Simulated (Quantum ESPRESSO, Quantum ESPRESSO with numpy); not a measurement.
# What limits the mobility in KBr, part 2 of 2

Aim: how strongly do carriers in KBr couple to the lattice, and what mobility can be expected? The cell was relaxed beforehand at this level; its volume lies 11.4 % under that of the starting entry.

Quantum ESPRESSO 7.5; DFT LDA, scalar-relativistic, plane waves, GBRV ultrasoft pseudopotentials.

So far. Step 5 (Linear response at Γ): The ε∞ is isotropic, 2.78. Mean Born charge (rows field, columns displacement), before the sum rule: K1 1.09, Br2 -1.10 e. Step 6 (dynmat.x): The highest mode in this list at Γ, 134.5 cm⁻¹, has its largest share on K (67 % of the kinetic energy). The strongest infrared line lies at 135 cm⁻¹ (T_1u G_15 G_4- I).

### 7. Zone-centre modes with the field of longitudinal waves

The input, dynmat.in:

```
&INPUT
  fildyn = 'g.dyn'
  asr    = 'simple'
  fileig = 'dynmat.eig'
  q(1)   = 1.0
  q(2)   = 0.0
  q(3)   = 0.0
/
```

Run with:

```
$ dynmat.x -in dynmat.in > dynmat.out
```

The program printed:

```text
[banner, memory and clock lines left out]
Program DYNMAT v.7.5

     Reading Dynamical Matrix from file g.dyn
     ...Force constants read
     ...epsilon and Z* read

     Polarizability (A^3 units)
     multiply by 0.627765 for Clausius-Mossotti correction
         9.017875   -0.000000   -0.000000
        -0.000000    9.017875    0.000000
         0.000000   -0.000000    9.017875

     IR activities are in (D/A)^2/amu units

# mode   [cm-1]    [THz]      IR
    1     -0.00   -0.0000    0.0000
    2      0.00    0.0000    0.0000
    3      0.00    0.0000    0.0000
    4    134.51    4.0326    1.0477
    5    134.51    4.0326    1.0477
    6    175.26    5.2542    1.0477
```

Elapsed: 0.45 s, on 1 thread of Arm Neoverse V1, shared host; peak memory 0.31 GiB.

Numbers from this step:

```yaml
frequencies: 0, 0, 0, 134.5, 134.5, 175.3 cm⁻¹
```

### 8. Models fed with these numbers

The masses and dielectric data now enter closed formulas: Feynman's polaron for polar coupling, and, with the potentials and the stiffness, relaxation times for acoustic, polar and impurity scattering.

This step: DFT LDA, scalar-relativistic, plane waves, GBRV ultrasoft pseudopotentials (Quantum ESPRESSO with numpy post-processing).

Parabolic valleys; elastic rates added, polar scattering with in-scattering (Rode's ladder). Electrons at 300 K, model:

```
n = N_ionised (cm^-3)  mobility (cm²/Vs)  |S| (uV/K)  conductivity (S/cm)  power factor (uW/cm K²)
              1.00e15               55.9         951              0.00896                   0.0081
              1.00e16                 55         755               0.0881                   0.0502
              1.00e17               51.2         564                0.821                    0.261
              1.00e18               44.1         377                 7.07                     1.01
              1.00e19               40.4         191                 64.6                     2.36
              1.00e20                 37          60                  592                     2.14
```

Isotropic Froehlich model, one effective LO mode; binding, v, w, mass and radius near 0 K, while the mobility takes v and w at 300 K. Polarons, by row:

```
 carrier  Froehlich alpha  alpha hw (meV)  Feynman binding energy (meV)     v     w  model mass v²/w² (band masses)  radius (Å)  Hellwarth mobility at 300 K (cm²/Vs)
electron             2.16            46.9                          48.6  3.22  2.64                            1.49        38.3                                  36.4
    hole             5.42             118                           130  4.27  1.97                            4.68        8.55                                  1.02
```

300 K, model. Mobility, electron, mobility against carriers:

```
carriers (cm^-3)  mobility, electron, mobility (cm²/Vs)
          1.0e15                                   55.9
          1.0e16                                     55
          1.0e17                                   51.2
          1.0e18                                   44.1
          1.0e19                                   40.4
          1.0e20                                     37
```

Models at n = N_ionised = 1e16 cm^-3; no intervalley or optical deformation scattering. Table of electron mobility by temperature; values in cm²/Vs:

```
temperature (K)  Hellwarth polaron  acoustic  polar optical  impurity  total
            100                122     98300            410      2840    290
            150                 66     53600            148      4400    130
            200               49.1     34800           89.8      6090   84.4
            300               36.4     18900           56.3      9820     55
            400               30.8     12300             45     13900   44.4
            500               27.5      8810           39.1     18300   38.7
            700               23.5      5320           32.5     27800   32.2
```

Models at n = N_ionised = 1e16 cm^-3; no intervalley or optical deformation scattering. Hole mobility, Hellwarth polaron against temperature:

```
temperature (K)  hole mobility, Hellwarth polaron (cm²/Vs)
            100                                        2.8
            150                                       1.52
            200                                        1.2
            300                                       1.02
            400                                       0.96
            500                                      0.924
            700                                      0.872
```

Formulas: α = (e²/4πε₀ħ)(1/ε∞ − 1/ε₀)√(m/2ħω) with the density-of-states mass of one valley; Feynman's variational v and w at temperature (Ōsaka), with Hellwarth's mobility on the conductivity mass; acoustic rate ∝ D² kT g(E)/C; Brooks–Herring impurities; elastic rates added at each energy, and the polar term solved with its in-scattering on Rode's ladder of energies E ± ħω; hydrogenic level 13.6 eV · m/ε₀² on the conductivity mass. The relaxation-time rows were computed again from the same inputs, since a first pass had left out the in-scattering and read low.

The models took:

| Item | Value |
| --- | --- |
| masses from | DFT LDA, scalar-relativistic, plane waves, GBRV ultrasoft pseudopotentials  |
| coupling from | DFT LDA, scalar-relativistic, plane waves, GBRV ultrasoft pseudopotentials  |
| ε∞ | 2.779  |
| ε static | 4.718  |
| LO energy | 21.73 meV, effective (Hellwarth-Biaggio B) |
| longitudinal modulus | 38.1 GPa |
| potential reference | deepest semicore band  |
| electron DOS mass | 0.34 m_e, one valley and band |
| electron conductivity mass | 0.34 m_e |
| electron valleys or bands | 1  |
| electron deformation potential | 1.35 eV (0.5 at least) |
| hole DOS mass | 2.14 m_e, one valley and band |
| hole conductivity mass | 2.32 m_e |
| hole valleys or bands | 3  |

### 9. Results

```yaml
electron_polaron: α = 2.16, binding 48.6 meV, Hellwarth mobility (polar modes) 36.4 cm²/Vs at 300 K
hole_polaron: α = 5.42, binding 130 meV, Hellwarth mobility (polar modes) 1.02 cm²/Vs at 300 K
electron_mobility_model_300_k_1e17_cm_minus3: 51.2 cm²/Vs
```

What this shows: The relaxation-time mobilities include in-scattering, computed again from the inputs after a first pass without it. Both carriers couple with intermediate strength, and form large polarons of raised mass. No relaxation-time mobility is given for the hole: its polar coupling is too strong for a scattering picture. The continuum model cannot tell whether a carrier traps itself on a few atoms, as holes do in many halides and oxides. Two models stand side by side: the polaron model dresses the carrier and counts polar modes alone, while the relaxation-time model keeps the bare mass and adds acoustic and impurity scattering, so their mobilities need not agree. Hellwarth's formula also reads low where kT is well under the phonon energy, by about 3kT/2ħω. For electrons at 300 K and 1e16 cm⁻³ the polar optical scattering limits the model's mobility. These are closed-form models on parabolic, isotropic bands, good for trends. They leave out intervalley, optical deformation and piezoelectric scattering, so where polar coupling is weak the mobilities can be several times too high, for holes up to ten times. Semilocal functionals usually give gaps that are too small, and light masses that are too light along with them. Spin–orbit coupling is left out, which can shift and split bands of the heavier elements.

[Launcher and loader lines and one remark on files are left out of these logs.]

[Logs are printed without paths, hosts, clocks, repeated set-up lines and the standing remarks that a program may print on its own settings, such as how far it seeks lower states.]

[Hosts, paths, dates, database ids (printed as entryN), source tags and the programs' standing remarks are cut or masked in the printed files.]
